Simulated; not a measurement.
# Quasiparticle gap of MoSeS (2H monolayer)

Aim: the quasiparticle gap of MoSeS (2H monolayer), starting from LDA.

Program: an electronic-structure code. Level of theory: LDA, then G0W0 on it, plane waves, PAW. Results are calculated unless marked as measured.

**Experimental background.**

- Gap 1.755 eV: optical gap, A-exciton transition energy from PL; photoluminescence; 77 K; monolayer (exfoliated MoSe2 monolayer thermally sulfurized at 800 C) on SiO2/Si (“Lifetime of Excitons in Janus Monolayer MoSSe Prepared from Exfoliated MoSe2”, 2021, arxiv:2112.11211).

### Step 1. The structure

The cell holds 3 atoms: 1 Mo, 1 S and 1 Se. Cell: a = 3.252 Å, b = 3.252 Å, c = 33.700 Å, α = 90.0°, β = 90.0°, γ = 120.0°. It derives from Mo1S1Se1. Vacuum lies along c.

The start is a generated structure, not a measured one. The Coulomb interaction is cut off across the vacuum.

The logs state that the PAW files were generated under PBE.

### Step 2. Relaxation

The structure is relaxed first.

This step: DFT, LDA, plane waves, PAW; PAW set soft_1.

input.yaml reads:

```yaml
crystal:
  lattice:
    - [3.2525, 0.0, 0.0]
    - [-1.62625, 2.8167476258, 0.0]
    - [0.0, 0.0, 33.7]
  atoms:
    - { symbol: Mo, position: [0.3333333333, 0.6666666667, 0.5] }
    - { symbol: S, position: [0.6666666667, 0.3333333333, 0.5480712166] }
    - { symbol: Se, position: [0.6666666667, 0.3333333333, 0.4519287834] }
  periodic: [true, true, false]
kpoints:
  mp_grid: { grid: [9, 9, 1] }
hamiltonian:
  xc: lda
  pseudopotentials: { kind: paw, paw: { folder: soft_1 }, xc_functional: pbe }
scf:
  occupations: { method: fermi_dirac, width: 0.02 }
relax:
  f_tol: 0.01
  max_steps: 100
  cell: {}
```

The run is started by

```bash
dft run input.yaml --threads 2 --pin off --max-ram 92160MiB --backend cuda --events-out ev --progress --plain --runs-dir out --devices 1 --max-vram 13GiB
```

Numbers of over 12 decimals in the logs are rounded to 6 here.

The log of the run:

```text
GPUs: using 1 of 1 available (devices: 1).
Engine: dft, x86_64-unknown-linux-gnu
Pseudopotentials: kind: paw
Pseudopotential: Mo, paw, valence charge 14, recommended cutoff 420 eV (normal), soft_1/Mo.paw
Pseudopotential: S, paw, valence charge 6, recommended cutoff 420 eV (normal), soft_1/S.paw
Pseudopotential: Se, paw, valence charge 16, recommended cutoff 420 eV (normal), soft_1/Se.paw
Functional definition: SPW92
  exchange = slater_x
  correlation = pw_c
device memory: the entry about to start is reckoned to put 1.7 GiB on a device that reports 43.4 GiB free (of which the cap on the GPU budget leaves the run 13.0 GiB)
GPU FFT provider: cuFFT
GPU libraries: cuBLAS 13.8.2, cuFFT 12.4.0, cuSOLVER 12.3.4
Crystal: 3 atoms, lattice volume = 308.742 Å³
Basis set: ecut = 420 eV, 6161 PW (Γ)
Bands: 22, of which v1, the nominal top of the filled ones, is band 18 counted from 1 (17 counted from 0)
Symmetry: 6 space group operations
Space group: P3m1 (ITA 156), of the structure as read, at distance tolerance 6.8e-5 Å
k-points: 12 of 81 (time reversal used)
Non-local potential: Mo, projectors of the file, l = 0: 3, l = 1: 2, l = 2: 2, l = 3: 1
Non-local potential: S, projectors of the file, l = 0: 2, l = 1: 2, l = 2: 1
Non-local potential: Se, projectors of the file, l = 0: 2, l = 1: 2, l = 2: 3, l = 3: 1
PAW form: soft (Blöchl's): semilocal exchange-correlation on the pseudo side does not see the compensation charge
PAW frozen core: Mo, regenerated for the run's functional, and the local potential with it (the file was generated under x = pbe(κ = 0.804, μ = 0.219515), c = pbe(β = 0.066725))
PAW frozen core: S, regenerated for the run's functional, and the local potential with it (the file was generated under x = pbe(κ = 0.804, μ = 0.219515), c = pbe(β = 0.066725))
PAW frozen core: Se, regenerated for the run's functional, and the local potential with it (the file was generated under x = pbe(κ = 0.804, μ = 0.219515), c = pbe(β = 0.066725))
PAW one-centre angular grid: Mo, 590 points (default); XC on 64 Gauss nodes
PAW one-centre angular grid: S, 110 points (default); XC on 64 Gauss nodes
PAW one-centre angular grid: Se, 590 points (default); XC on 64 Gauss nodes
Initial density: superposition of atomic densities (neutral atoms: chi_scale 0, normalization atom)
Initial wavefunctions: pseudopotential atomic-orbital guess
GPU buffer pool allocated for 138240 grid points (all kernels)
GPU transforms: local potential and band sums: pruned to the plane-wave sphere, on 24×24×225
Functional: x = slater, c = lda
SCF iter   1: F=—  HF=-11099.313824 eV  |F-HF|=—  |Δ(HF+E_count)|=         —  Δρ=3.47e-2  dr2=5.84e0  ethr=3.10e-3  ⟨swp⟩=17.8  Hψ=2447  notcnv=0
preconditioner: auto → Resta (q_TF=auto, 1.907 Å⁻¹)  ε∞=2.1  [insulator: Δε(μ)=1.735 eV  Ē_g=8.546 eV  σ=0.020 eV  W_gap=1.00  n_scr=20 (ndim 8)  ℏωp=9.0 eV  f_vac=0.784  D(μ)=0.00/eV (n_scr^D=0)  ε∞_Penn≈2.1  vacuum switching on, ρ_ref=5.3e-3 e/Å³]
SCF iter   2: F=—  HF=-11099.105326 eV  |F-HF|=—  |Δ(HF+E_count)|=   2.08e-1  Δρ=3.10e-2  dr2=9.86e0  ethr=3.10e-3  ⟨swp⟩=4.6  Hψ=857  notcnv=0
SCF iter   3: F=—  HF=-11098.048789 eV  |F-HF|=—  |Δ(HF+E_count)|=    1.06e0  Δρ=1.07e-2  dr2=5.33e-1  ethr=3.10e-3  ⟨swp⟩=4.2  Hψ=709  notcnv=0
SCF iter   4: F=—  HF=-11097.994764 eV  |F-HF|=—  |Δ(HF+E_count)|=   5.40e-2  Δρ=5.20e-3  dr2=5.22e-1  ethr=1.48e-3  ⟨swp⟩=4.2  Hψ=593  notcnv=0
SCF iter   5: F=—  HF=-11097.945748 eV  |F-HF|=—  |Δ(HF+E_count)|=   4.90e-2  Δρ=2.15e-3  dr2=1.08e-2  ethr=1.45e-3  ⟨swp⟩=2.6  Hψ=365  notcnv=0
SCF iter   6: F=—  HF=-11097.946336 eV  |F-HF|=—  |Δ(HF+E_count)|=   5.87e-4  Δρ=8.28e-4  dr2=4.65e-3  ethr=3.01e-5  ⟨swp⟩=3.7  Hψ=697  notcnv=0
SCF iter   7: F=—  HF=-11097.945675 eV  |F-HF|=—  |Δ(HF+E_count)|=   6.60e-4  Δρ=3.54e-4  dr2=5.95e-4  ethr=1.29e-5  ⟨swp⟩=3.4  Hψ=615  notcnv=0
SCF iter   8: F=—  HF=-11097.945600 eV  |F-HF|=—  |Δ(HF+E_count)|=   7.52e-5  Δρ=1.27e-4  dr2=5.52e-5  ethr=1.65e-6  ⟨swp⟩=4.0  Hψ=593  notcnv=0
SCF iter   9: F=—  HF=-11097.945660 eV  |F-HF|=—  |Δ(HF+E_count)|=   5.99e-5  Δρ=3.69e-5  dr2=5.57e-6  ethr=1.53e-7  ⟨swp⟩=3.3  Hψ=466  notcnv=0
SCF iter  10: F=-11097.945659 eV  HF=-11097.945659 eV  |F-HF|=5.31e-8  |Δ(HF+E_count)|=   9.22e-7  Δρ=4.36e-6  dr2=6.05e-8  ethr=2.78e-10  ⟨swp⟩=7.1  Hψ=1724  notcnv=0
SCF 1 converged in 10 iterations: F = -11097.945659 eV  dr2 = 6.05e-8
  greatest PAW one-centre occupation: 1.000 electrons in one spin orbital (limit 2), on the Se atom at site 2 (counted from 0), in its partial waves of l = 2
relax step   1: F+E_penalty+E_count = -11097.94565923 eV  Δ(F+E_penalty+E_count) = +0.000e0 eV  max|allowed force component| = 2.282e0 eV/Å  Δτ_max = 0.0000 Å  P = -4.335 N/m  Ω = 308.742 Å³  fix = [c, alpha, beta]  reactions: c +0.000 N/m  (10 SCF iters, dr2 threshold 1.00e-7 eV, accepted)
[...]
relax step   2: F+E_penalty+E_count = -11098.09265726 eV  Δ(F+E_penalty+E_count) = -1.470e-1 eV  max|allowed force component| = 1.124e0 eV/Å  Δτ_max = 0.0813 Å  P = +0.701 N/m  Ω = 295.103 Å³  energy of the carried Pulay correction = +4.633e-4 eV  fix = [c, alpha, beta]  reactions: c +0.000 N/m  (10 SCF iters, dr2 threshold 3.00e-7 eV, accepted)
[...]
relax step   3: F+E_penalty+E_count = -11098.11544538 eV  Δ(F+E_penalty+E_count) = -2.279e-2 eV  max|allowed force component| = 1.875e-1 eV/Å  Δτ_max = 0.0340 Å  P = -0.105 N/m  Ω = 294.781 Å³  energy of the carried Pulay correction = +4.745e-4 eV  fix = [c, alpha, beta]  reactions: c -0.000 N/m  (8 SCF iters, dr2 threshold 3.00e-7 eV, accepted)
[...]
relax step   4: F+E_penalty+E_count = -11098.11639488 eV  Δ(F+E_penalty+E_count) = -9.495e-4 eV  max|allowed force component| = 8.353e-2 eV/Å  Δτ_max = 0.0107 Å  P = +0.205 N/m  Ω = 295.039 Å³  energy of the carried Pulay correction = +4.655e-4 eV  fix = [c, alpha, beta]  reactions: c +0.000 N/m  (8 SCF iters, dr2 threshold 3.00e-7 eV, accepted)
[...]
relax step   5: F+E_penalty+E_count = -11098.11662856 eV  Δ(F+E_penalty+E_count) = -2.337e-4 eV  max|allowed force component| = 1.449e-3 eV/Å  Δτ_max = 0.0029 Å  P = +0.002 N/m  Ω = 295.365 Å³  energy of the carried Pulay correction = +4.542e-4 eV  fix = [c, alpha, beta]  reactions: c +0.000 N/m  (6 SCF iters, dr2 threshold 3.00e-7 eV, accepted)
[...]
relax step   6: F+E_penalty+E_count = -11098.11618809 eV  Δ(F+E_penalty+E_count) = +4.405e-4 eV  max|allowed force component| = 1.475e-3 eV/Å  Δτ_max = 0.0000 Å  P = +0.001 N/m  Ω = 295.365 Å³  fix = [c, alpha, beta]  reactions: c +0.000 N/m  stress off target by 1.40e-3 N/m on what of the cell is left free  SCF on the basis re-selected at this cell (its energy is not comparable with the rows above)  (9 SCF iters)
basis re-selected at this cell: Δ(F+E_penalty+E_count) = +4.405e-4 eV, ΔP = -0.000 N/m vs the last step (what re-selecting the basis moved, of the pressure what is left beyond the Pulay correction that the steps carried, after the strain that the cell walked since its last selection, with what the two solves' SCF thresholds leave and, on support functions, any second-order correction that the steps lacked; it is no m [...]
SCF converged after 9 iterations
Free energy (F): -11098.116188 eV
Harris-Foulkes:  -11098.116188 eV  (|F-HF|=8.00e-11)
Internal energy: -11098.116188 eV  (E = F + TS)
E sigma→0 (E₀):  -11098.116188 eV
Fermi energy:    -5.008495 eV
--- Per-component energies (eV) ---
  E_band       = -1106.864572
  E_kinetic    = 642.975718
  E_local      = -96607.451567  (includes V_loc(G=0)·N_el)
  E_nonlocal   = -161.335174
  E_hartree    = 47890.589774
  E_xc         = -349.519088
  E_vxc        = -394.608810  (∫ρ·V_xc dr)
  E_paw        = -5722.575535  (= ΣΔE_a)
  E_vpaw       = -367.623978  (= ΣTr[D̂ρ^β])
  E_aug_tail   = -0.000323  (compensation charges beyond the density's cutoff)
  E_ewald      = 43206.356633
  E_core_change = 2.843373  (= ΣΔE_core)
  E_smearing   = -0.000000  (= −TS)
  E_closure    = 0.000000  (closes the sum)
  Σ components = -11098.116188   (vs F -11098.116188, Δ=0.00e0)
--- Forces (eV/Å), atoms counted from 1 ---
  atom   1  Mo     0.00000000    -0.00000000     0.00184606
  atom   2  S      0.00000000     0.00000000    -0.00037436
  atom   3  Se     0.00000000     0.00000000    -0.00035768
  max |Σ_I F_I| component: 1.11e-3 eV/Å
--- 2D stress c σ (N/m, compression-positive) ---
        0.001403       0.000000       0.000000
       -0.000000       0.001403       0.000000
        0.000000       0.000000       0.000000
  P = ½ c Tr σ = 0.0014 N/m
--- Band table (eV; the first three rows and the last of 12) ---
  k-point 0: bands = [... 14 lower, -7.9103, -7.0342, -7.0342, -5.9818, -2.8567, -2.8567, -2.4849, -2.4849]
  k-point 1: bands = [... 14 lower, -8.2138, -7.2723, -6.9343, -6.0281, -3.2392, -3.0865, -2.7989, -2.5055]
  k-point 2: bands = [... 14 lower, -8.1837, -7.3732, -7.1870, -6.4318, -3.8822, -3.2583, -3.0309, -1.9944]
  k-point 11: bands = [... 14 lower, -9.3457, -8.8652, -8.0124, -5.8843, -4.1289, -3.0266, -2.3165, -0.8974]
--- Relaxed structure (5 steps of the walk, 5 accepted, 1 SCFs on fresh bases) ---
  F+E_penalty+E_count = -11098.11618809 eV   max|allowed force component| = 1.475e-3 eV/Å   (the final SCF, on the basis selected at the relaxed cell)
  cell:  # Å, volume = 295.3651 Å³
    - [3.181261, 0, 0]
    - [-1.590631, 2.755053, 0]
    - [0, 0, 33.7]
  atoms:
    - { symbol: Mo, position: [0.333333, 0.666667, 0.501693] }
    - { symbol: S, position: [0.666667, 0.333333, 0.546763] }
    - { symbol: Se, position: [0.666667, 0.333333, 0.451544] }
```

Wall time 18 s (1 × NVIDIA H100 80GB HBM3 (shared by 6 runs) with 2 threads of AMD EPYC 7R13 (Zen 3), shared host); peak memory 0.99 GiB.

The steps of the relaxation:

```
step  energy less that of the first step (eV)  largest force component (eV/Å)  volume (Å³)
   1                                   0.0000                          2.2820       308.74
   2                                  -0.1470                          1.1240       295.10
   3                                  -0.1698                          0.1875       294.78
   4                                  -0.1707                          0.0835       295.04
   5                                  -0.1710                          0.0014       295.37
  6*                                  -0.1705                          0.0015       295.37
```

Relaxation steps marked * repeat the geometry before them on a plane-wave basis chosen anew for their cell, so energy and pressure can jump there.

Forces are held to the 6 operations that the run works with; a distortion that breaks them can't arise in this run.

| cell as run | before | after | change |
| --- | --- | --- | --- |
| a (Å) | 3.252 | 3.181 | -2.2 % |
| b (Å) | 3.252 | 3.181 | -2.2 % |

The atoms that moved most (Å, along periodic axes as changes of fractional coordinates times the final cell, across vacuum about the mean position):

```
atom     dx     dy      dz  length
 Mo1  0.000  0.000   0.057   0.057
  S2  0.000  0.000  -0.044   0.044
 Se3  0.000  0.000  -0.013   0.013
```

The relaxed structure:

```xyz
3
Lattice="3.1813 0.0000 0.0000 -1.5906 2.7551 0.0000 0.0000 0.0000 33.7000" Properties=species:S:1:pos:R:3
Mo    0.0000    1.8367   16.9071
S     1.5906    0.9184   18.4259
Se    1.5906    0.9184   15.2170
```

The program's warnings for this run: band table not solved further.

### Step 3. The LDA band structure

Levels along a band path and on the mesh show where this functional puts the band edges.

The cell differs from the one that the last finished run ended in (c 33.700 → 29.600 Å).

input.yaml reads:

```yaml
crystal:
  lattice:
    - [3.1812611196, 0.0, 0.0]
    - [-1.5906305598, 2.7550529456, 0.0]
    - [0.0, 0.0, 29.6]
  atoms:
    - { symbol: Mo, position: [0.3333333333, 0.6666666667, 0.502891074] }
    - { symbol: S, position: [0.6666666667, 0.3333333333, 0.5542045158] }
    - { symbol: Se, position: [0.6666666667, 0.3333333333, 0.4457954842] }
  periodic: [true, true, false]
kpoints:
  mp_grid: { grid: [9, 9, 1] }
  band_path:
    path:
      - [0, 0, 0]
      - [0.5, 0, 0]
      - [0.3333333333333, 0.3333333333333, 0]
      - [0, 0, 0]
    npoints: 10
hamiltonian:
  xc: lda
  pseudopotentials: { kind: paw, paw: { folder: soft_1 }, xc_functional: pbe }
scf:
  occupations: { method: fermi_dirac, width: 0.02 }
  n_extra_bands: 5
output:
  eigenvalues: true
  forces: true
  stress: true
  write_density: true
  write_potential: true
  elf: true
  volumetric_format: npy
```

The log of the run:

```text
[...]
GPUs: using 1 of 1 available (devices: 1).
[...]
GPU FFT provider: cuFFT
GPU libraries: cuBLAS 13.8.2, cuFFT 12.4.0, cuSOLVER 12.3.4
Crystal: 3 atoms, lattice volume = 259.430 Å³
Basis set: ecut = 420 eV, 5079 PW (Γ)
Bands: 23, of which v1, the nominal top of the filled ones, is band 18 counted from 1 (17 counted from 0)
Symmetry: 6 space group operations
[...]
k-points: 12 of 81 (time reversal used)
[...]
GPU buffer pool allocated for 115200 grid points (all kernels)
[...]
SCF iter   1: F=—  HF=-11099.384918 eV  |F-HF|=—  |Δ(HF+E_count)|=         —  Δρ=3.61e-2  dr2=4.91e0  ethr=3.10e-3  ⟨swp⟩=18.6  Hψ=2633  notcnv=0
[...]
SCF iter  10: F=-11098.116164 eV  HF=-11098.116164 eV  |F-HF|=5.37e-9  |Δ(HF+E_count)|=   6.22e-8  Δρ=2.53e-6  dr2=3.39e-8  ethr=2.78e-10  ⟨swp⟩=25.7  Hψ=3308  notcnv=0
SCF 1 converged in 10 iterations: F = -11098.116164 eV  dr2 = 3.39e-8
[...]
NSCF: frozen V_eff on 31 k-points, pencils in batches of 32, up to order 104
WARN: The output density's exchange-correlation potential varies sharply where the density is thin. Do not read a vacuum level from v_tot or v_xc, or from such a field of the output density. On a cell that repeats whose density bears no net charge and no dipole along the vacuum's axis use v_es (v_loc + v_h of the components); under efield.dipole_correction with no amplitude use v_es + v_field, which holds any externa [...]
SCF converged after 10 iterations
Free energy (F): -11098.116164 eV
[...]
Internal energy: -11098.116164 eV  (E = F + TS)
E sigma→0 (E₀):  -11098.116164 eV
Fermi energy:    -5.008939 eV
[...]
--- Forces (eV/Å), atoms counted from 1 ---
  atom   1  Mo     0.00000000     0.00000000     0.00169653
  atom   2  S      0.00000000    -0.00000000    -0.00155483
  atom   3  Se     0.00000000    -0.00000000    -0.00011300
  max |Σ_I F_I| component: 2.87e-5 eV/Å
--- 2D stress c σ (N/m, compression-positive) ---
        0.001358      -0.000000       0.000000
        0.000000       0.001358       0.000000
        0.000000       0.000000       0.000000
  P = ½ c Tr σ = 0.0014 N/m
--- Band table (eV; the first three rows and the last of 12) ---
  k-point 0: bands = [... 14 lower, -7.9108, -7.0346, -7.0346, -5.9822, -2.8571, -2.8571, -2.4854, -2.4854, ... 1 higher]
  k-point 1: bands = [... 14 lower, -8.2142, -7.2727, -6.9348, -6.0285, -3.2396, -3.0869, -2.7993, -2.5060, ... 1 higher]
  k-point 2: bands = [... 14 lower, -8.1841, -7.3737, -7.1875, -6.4322, -3.8826, -3.2588, -3.0314, -1.9948, ... 1 higher]
  k-point 11: bands = [... 14 lower, -9.3461, -8.8656, -8.0128, -5.8848, -4.1294, -3.0270, -2.3169, -0.8978, ... 1 higher]
```

Wall time 15 s (1 × NVIDIA H100 80GB HBM3 (shared by 6 runs) with 2 threads); peak memory 0.99 GiB.

This step gave:

| Quantity | Value |
| --- | --- |
| filled bands | 18 |
| gap | 1.755 eV |
| valence top at | K |
| conduction bottom at | K |
| least direct gap | 1.755 eV |
| cell height | 29.60 Å |
| thickness between outer atoms | 3.209 Å |
| ionisation potential (top face) | 6.249 eV |
| electron affinity (top face) | 4.494 eV |

Over mesh and path the gap is 1.755 eV, direct, at k = (0.333, 0.333, 0.000). The program's warnings for this run: xc potential rough in thin density.

Electronic bands along the path, in eV, zero at the top of the highest nominally filled band:

```csv
point,band 15,band 16,band 17,band 18,band 19,band 20,band 21,band 22
Γ,-2.03,-1.15,-1.15,-0.10,3.03,3.03,3.40,3.40
halfway,-2.39,-1.42,-1.39,-0.69,1.98,2.52,2.98,4.01
M,-3.02,-1.93,-0.63,-0.62,2.30,2.70,3.83,4.45
halfway,-3.14,-2.30,-1.90,-0.23,2.17,3.02,3.44,4.40
K,-3.46,-2.98,-2.13,0.00,1.76,2.86,3.57,4.99
halfway,-3.13,-1.78,-1.13,-0.58,1.76,2.48,2.75,4.29
Γ,-2.03,-1.15,-1.15,-0.10,3.03,3.03,3.40,3.40
```

Electrostatic potential energy in the ca plane at fractional y = 0.333, with atoms of S and Se within 0.2 Å of it. With pseudopotentials it is smooth inside the atoms' cores, unlike the true potential.

Values in eV, 5 rows by 16 columns, each cell a mean:
```
  0   0   0   0   0  -1 -13 -20  -9 -11 -28  -7   0   0   0   0
  0   0   0   0   0  -1 -14  -7 -11 -16 -35 -14   0   0   0   0
  0   0   0   0   0  -1 -13 -19 -10 -11 -28  -7   0   0   0   0
  0   0   0   0   0  -1  -3  -7 -15 -14  -5  -1   0   0   0   0
  0   0   0   0   0  -1  -3  -6 -14 -14  -5  -1   0   0   0   0
```
Columns run along c (16.0 Å, from fractional 0.20 to 0.74 of the cell; values clipped at the 3rd and 97th percentile), rows up along a (3.2 Å). Atoms in or near the plane, at fractional coordinates: S at (0.55, 0.67), Se at (0.45, 0.67).

ELF in the ca plane at fractional y = 0.333, with atoms of S and Se within 0.2 Å of it. It is the smooth field of the valence electrons, not physical close to the nuclei.

Ten even steps from '0' (0.00) to '9' (0.93), each cell a mean:
```
00000000013688877742137888986310000000000000
00000000136899744763257537998631000000000000
00000000136899512663257204999631000000000000
00000000135899745762258647998520000000000000
00000000012578877742236888875210000000000000
00000000000123455322322454321000000000000000
00000000000001122113421121000000000000000000
00000000000134565422223565431000000000000000
```
Columns run along c (16.0 Å, from fractional 0.26 to 0.80 of the cell), rows up along a (3.2 Å). Atoms in or near the plane, at fractional coordinates: S at (0.55, 0.67), Se at (0.45, 0.67).

(Part 1 of 2 ends here.)

[Paths, hosts, dates, memory and timing lines, banners, echoed tables and standing remarks are left out of the program output.]

[Logs are printed without paths, hosts, clocks, repeated set-up lines and the standing remarks that a program may print on its own settings, such as how far it seeks lower states.]

[Runs of the session that timed out or met a known fault of the program may be left out.]

[Cells called generated may have been cut or substituted from an entry of the Crystallography Open Database or the Materials Project.]

[Hosts, paths, dates, database ids (printed as entryN), source tags and the programs' standing remarks are cut or masked in the printed files.]
